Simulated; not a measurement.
# V_S (0) in a 54-atom cell of CdS (F-43m), part 2 of 2

How does the lattice of CdS (F-43m) respond to V_S at charge 0, and which states lie at the filling edge? The model is a cell of 54 host atoms with 1 S taken out.

Plane-wave PAW DFT, r2SCAN; relaxation and single points of a defect supercell.

So far: The starting structure; Relaxation, r2SCAN.

### 3. Single point on the relaxed structure

Level of this step: plane-wave PAW DFT, r2SCAN; single point of a neutral defect supercell on the structure relaxed with r2SCAN; PAW set soft_1.

The relaxed structure is kept and the sampling changed to a 2×2×2 shifted mesh. This run also reports how far each state near the gap is spread.

The sampling is now a 2×2×2 shifted mesh.

q0.point/input.yaml

```yaml
crystal:
  checkpoint: "../q0.relax.run"
  host: checkpoint
basis:
  ecutwfc: 500
  xc_grid: 2
hamiltonian:
  xc: r2scan
  pseudopotentials: { kind: paw, paw: { folder: soft_1 } }
kpoints:
  mp_grid: { grid: [2, 2, 2], shift: [0.5, 0.5, 0.5] }
scf:
  occupations: { method: fermi_dirac, width: 0.01 }
  max_iter: 80
output:
  forces: true
  eigenvalues: true
  charged_corrections:
    epsilon: 6.49
    static_epsilon: 10.34
    defect_position: [0.25, 0.583333, 0.583333]
  eigenstates: { localisation: true }
  populations: true
  band_densities: [{ bands: [v1, v1] }, { bands: [c1, c1] }]
  write_density: true
  write_potential: true
  volumetric_format: npy
checkpoint:
  read: "../q0.relax.run"
  write: "../q0.point.run"
  compress: false
  write_wavefunctions: false
  write_every: 100000
```

Run with:

```
$ dft run input.yaml --threads 6 --pin off --max-ram 37683MiB --backend cuda --events-out ev --progress --plain --runs-dir out
```

Numbers of over 12 decimals in the logs are rounded to 6 here.

What it wrote:

```text
[...]
crystal.checkpoint: the structure is that of <dir>, a `relax` run, at its step 4: its result, under r2scan at a charge of 0 e; 53 atoms read, 0 with a starting moment; crystal.structure_sha256 for this input is
[...]
GPU FFT provider: cuFFT
GPU libraries: cuBLAS 13.8.2, cuFFT 12.4.0, cuSOLVER 12.3.4
Crystal: 53 atoms, lattice volume = 1371.338 Å³
Basis set: ecut = 500 eV, 34717 PW (Γ), exchange–correlation on 192×192×192 points (8 copies of the dense FFT grid, shifted against one another)
Bands: 418, of which v1, the nominal top of the filled ones, is band 348 counted from 1 (347 counted from 0)
Symmetry: 1 space group operations
[...]
k-points: 4 of 8 (time reversal used)
[...]
Stability of the state it starts from, as read at its close in the unpolarized treatment: not read negative (Ritz values of 1 − χ₀K, real part plus size of imaginary part, from 0.96 to 1.1, by its mixing steps under no symmetry)
[...]
GPU buffer pool allocated for 884736 grid points (all kernels)
[...]
SCF iter   7: F=-246834.079604 eV  HF=-246834.079604 eV  |F-HF|=9.58e-9  |Δ(HF+E_count)|=   1.31e-7  Δρ=1.53e-6  dr2=4.78e-8  dr2_τ=2.03e-9  ethr=1.44e-11  ⟨swp⟩=14.8  Hψ=14652  notcnv=0
SCF 1 converged in 7 iterations: F = -246834.079604 eV  dr2 = 4.78e-8
[...]
SCF converged after 7 iterations
Free energy (F): -246834.079604 eV
[...]
Internal energy: -246834.079604 eV  (E = F + TS)
E sigma→0 (E₀):  -246834.079604 eV
Fermi energy:    7.276797 eV
[...]
--- Forces (eV/Å), atoms counted from 1 ---
  atom   1  Cd     0.03704638     0.01308140     0.01026331
  atom   2  S     -0.02849520    -0.01211335    -0.02167919
  [... 1 atom left out ...]
  atom   4  S     -0.03242464    -0.02907869    -0.03156618
  [... 1 atom left out ...]
  atom   6  S      0.00103925    -0.01610320    -0.02737726
  [... 1 atom left out ...]
  atom   8  S     -0.03431537    -0.02073450    -0.02958025
  [... 4 atoms left out ...]
  atom  13  S      0.00670816    -0.02132697    -0.00240580
  [... 2 atoms left out ...]
  atom  16  Cd    -0.01200774     0.03709943     0.03645608
  [... 4 atoms left out ...]
  atom  21  S     -0.01654721    -0.00636050    -0.00158283
  [... 3 atoms left out ...]
  atom  25  S     -0.02177606    -0.00321552    -0.01455809
  [... 2 atoms left out ...]
  atom  28  Cd     0.03472078    -0.02119381     0.04097213
  [... 3 atoms left out ...]
  atom  32  Cd     0.02874075     0.04288882    -0.02206326
  [... 1 atom left out ...]
  atom  34  Cd    -0.03483254    -0.02864290    -0.03088608
  [... 19 atoms left out ...]
  max |Σ_I F_I| component: 1.60e-3 eV/Å
--- Band table (eV) ---
[...]
[... further k-points left out ...]
--- Löwdin populations: 53 sites ---
  site symbol       q [e]
     0     Cd     18.7057
     1      S      7.1081
  [... 1 atom left out ...]
     3      S      7.1107
  [... 1 atom left out ...]
     5      S      7.1110
  [... 1 atom left out ...]
     7      S      7.1107
  [... 4 atoms left out ...]
    12      S      7.1106
  [... 2 atoms left out ...]
    15     Cd     18.9010
  [... 4 atoms left out ...]
    20      S      7.1114
  [... 3 atoms left out ...]
    24      S      7.1115
  [... 2 atoms left out ...]
    27     Cd     18.9349
  [... 3 atoms left out ...]
    31     Cd     18.9191
  [... 1 atom left out ...]
    33     Cd     18.9129
  [... 19 atoms left out ...]
  spilling = 0.007434 (of n_electrons = 696.000000)
--- Band densities, each state counted as filled ---
  window                                       electrons  max residual (eV)  cut levels
  bands: [v1, v1]                               2.000000             2.7e-9           1
  bands: [c1, c1]                               2.000000             1.5e-4           0
```

Wall time 11 s (1 × NVIDIA H100 80GB HBM3 with 6 threads of AMD EPYC 7R13 (Zen 3), shared host); peak memory 3 GiB.

Under r2SCAN at a 2×2×2 shifted mesh the largest force component on this structure is 0.04 eV/Å.

From eigenstates.tsv, first k-point; energies on the run's zero. The participation number counts the atoms that a state is spread over, of 53; bands count from 0.

| spin | band | energy (eV) | occupation | participation | largest share on | share |
| --- | --- | --- | --- | --- | --- | --- |
| both | 342 | 5.643 | 2.00 | 30.2 | S6 | 0.05 |
| both | 343 | 5.780 | 2.00 | 35.1 | S35 | 0.05 |
| both | 344 | 5.780 | 2.00 | 35.1 | S35 | 0.05 |
| both | 345 | 6.034 | 2.00 | 20.9 | Cd28 | 0.10 |
| both | 346 | 6.080 | 2.00 | 32.4 | S41 | 0.05 |
| both | 347 | 6.080 | 2.00 | 32.7 | S19 | 0.05 |
| both | 348 | 8.281 | 0.00 | 40.2 | Cd34 | 0.09 |
| both | 349 | 8.845 | 0.00 | 16.9 | Cd34 | 0.20 |
| both | 350 | 9.030 | 0.00 | 9.0 | Cd16 | 0.25 |
| both | 351 | 9.052 | 0.00 | 9.2 | Cd28 | 0.26 |
| both | 352 | 9.590 | 0.00 | 42.8 | Cd34 | 0.04 |

Under r2SCAN at the first k-point of a 2×2×2 shifted mesh, the highest filled state is spread over 33 of 53 atoms, and the lowest empty one, 2.20 eV above it, is spread over 40 of 53 atoms.

Löwdin populations of the atoms near the centre, and their excess over far atoms of the same element, which can also hold differences between inequivalent host sites (the log counts sites from 0):

| atom | distance from the centre (Å) | electrons | excess |
| --- | --- | --- | --- |
| Cd28 | 2.13 | 18.935 | 0.228 |
| Cd32 | 2.18 | 18.919 | 0.212 |
| Cd34 | 2.21 | 18.913 | 0.206 |
| Cd16 | 2.23 | 18.901 | 0.194 |
| S4 | 4.06 | 7.111 | 0.001 |
| S6 | 4.07 | 7.111 | 0.001 |
| S8 | 4.07 | 7.111 | 0.001 |
| S21 | 4.07 | 7.111 | 0.002 |

Smooth density of the highest filled band in the ac plane at fractional y = 0.583, through the centre, with atoms of S within 0.45 Å of it.

Ten steps, logarithmic in the rise over the least value, from '0' (0.00 × 1e-2 Å⁻³) to '9' (3.68 × 1e-2 Å⁻³), each cell a mean:
```
10001357886432113566543111236788631
32001355677532002455345320124687544
64101256766531000234456531001244578
74200024688642000012456531000014688
53122222345543100000133321000012456
13455555543222211000001110000011222
35677777776542122211111221111122210
35678899988665224543333232234444431
24678999999876525776566432345776675
53578999999987633687488653335787577
64256899999998752467568764224577568
64224678999998753135555653211345546
33201357888888753101233332100012223
11100124677777642000110000000000000
11011233345666532232100110001110000
12112456653344314666420121012333210
00001357886421125788632000013455431
20001355567642224677355420002354233
32001257886542112344688752100133455
42100135787642100012578764200012455
22000013456542000000356653210000123
00000122233322000000122332211100000
11001234432232101221111222233432100
12101356654333112444321222245665310
```
Columns run along a (12.5 Å), rows up along c (12.5 Å). Atoms in or near the plane, at fractional coordinates: S at (0.25, 0.26), S at (0.25, 0.91), S at (0.58, 0.26), S at (0.58, 0.58), S at (0.58, 0.92), S at (0.92, 0.25), S at (0.92, 0.58), S at (0.92, 0.91).

Smooth density of the lowest empty band in the ac plane at fractional y = 0.583, through the centre, with atoms of S within 0.45 Å of it.

Ten steps, logarithmic in the rise over the least value, from '0' (0.01 × 1e-2 Å⁻³) to '9' (2.26 × 1e-2 Å⁻³), each cell a mean:
```
23321245664445432245642356655455542
21221256567533332355565224442366565
41222246767641122246656411210378877
21343323566641001123444310000147876
35665544332211000012221111110012332
78887766655443210001334443210000235
78999877676655420011245555431122246
77899987777665531345334555542356535
57899987667776642467764455554468874
35789886556677653466676445555677786
42567776666777654357666533444567766
31245666788888765324554322333445654
11123456899999875432222122222333331
22222245789999986532222233322222332
33321113578888886421223333321001233
33321123335677764123212333321112222
23322245675345642477652233321455542
22232367678742322688565323321365454
20123357777753101478755443321146555
20012345665542100135544555443103554
11122334454321100000134666554321122
22222234455544321011346677765433222
33332223455555431101246667776543333
33332233344555431123224566776554323
```
Columns run along a (12.5 Å), rows up along c (12.5 Å). Atoms in or near the plane, at fractional coordinates: S at (0.25, 0.26), S at (0.25, 0.91), S at (0.58, 0.26), S at (0.58, 0.58), S at (0.58, 0.92), S at (0.92, 0.25), S at (0.92, 0.58), S at (0.92, 0.91).

Valence density in the ac plane at fractional y = 0.583, through the centre, with atoms of S within 0.45 Å of it. It is the smooth field of the valence electrons, not physical close to the nuclei.

Ten even steps from '0' (0.0 e/Å³) to '9' (2.7 e/Å³), each cell a mean:
```
11110123321111101233321111101233321
10000133223200000133133100000232232
20000013323310000013233200000023223
20000001233210000001233200000001233
10000000011100000000011100000000011
11000000001100000000001100000000000
34310000002431000000001331000000001
27941000002795100111101243100111100
12431000000244211233321111101233321
10000000000001000232133100000132133
20000000000000000023233200000023233
10000000000000000001233100000001233
10000000001100000000011100000000011
10000000003541000000001100000000001
33100000002796100000001331000000001
34310111111234211111101243100111101
11110133332100001233321111101233321
10000123213210000132133100000232132
10000012333310000013333200000023233
10000000123210000001232100000001233
10000000001100000000011000000000011
10000000000110000000001110000000001
33100000001232000000001331000000001
34310011100144200111101243100111001
```
Columns run along a (12.5 Å), rows up along c (12.5 Å). Atoms in or near the plane, at fractional coordinates: S at (0.25, 0.26), S at (0.25, 0.91), S at (0.58, 0.26), S at (0.58, 0.58), S at (0.58, 0.92), S at (0.92, 0.25), S at (0.92, 0.58), S at (0.92, 0.91).

From the caveats of place-levels on the r2SCAN run of this state at a 2×2×2 shifted mesh, each cut to its opening words:

- charge 0: its alignment with the host at atomic sites is doubtful: the mean over the far sites moves by -0.0691 eV from their farther parts to their nearer, more than [...]

### 4. Summary of results

```yaml
charge: 0
total_moment: none, the run has no spin polarisation
energy_gained_in_the_first_finished_relaxation_of_this_state_as_set_up: 0.83 eV, from the randomly displaced start
largest_displacement_from_the_ideal_sites: 0.41 Å
atoms_nearest_to_the_centre: Cd 2.13, Cd 2.18, Cd 2.21, Cd 2.23, S 4.06, S 4.07, S 4.07, S 4.07, S 4.08, S 4.08, S 4.08, S 4.08, S 4.09, S 4.09 Å
highest_filled_state_at_the_first_k_point: spread over 33 of 53 atoms
lowest_empty_state_at_the_first_k_point: 2.20 eV above it, spread over 40 of 53 atoms
```

**Reading.** At charge 0 the cell relaxes by 0.83 eV from its start (a figure that depends in part on that start) in its first finished relaxation; after the last one (r2SCAN) atoms stand up to 0.41 Å from the ideal sites; at the first k-point the highest filled state is spread over 33 of 53 atoms and the lowest empty one lies 2.20 eV above it. place-levels (r2SCAN) holds charge 0 at 0 μB, and puts (+1/0) at 0.66 eV (no change of the lowest state) and (0/−1) at 1.54 eV (with band filling) above the valence top, with a gap of 1.54 eV. The energy fell by 0.827 eV from the randomly displaced start; against the sites as typed, Cd28 ends farthest off, by 0.41 Å, once the mean shift is taken out. What this leaves open: r2SCAN makes the gap too small and tends to spread out bound carriers; spin–orbit coupling, which can matter with heavy atoms, is left out.

[Logs are printed without paths, hosts, clocks, repeated set-up lines and the standing remarks that a program may print on its own settings, such as how far it seeks lower states.]

[Hosts, paths, dates, database ids (printed as entryN), source tags and the programs' standing remarks are cut or masked in the printed files.]

[A defect's name tells the site on which it was built; relaxed atoms can leave that site.]

[For some hosts the program warned that the k-mesh of the response run may be too coarse for force constants and the static dielectric constant; such warnings are not shown here.]
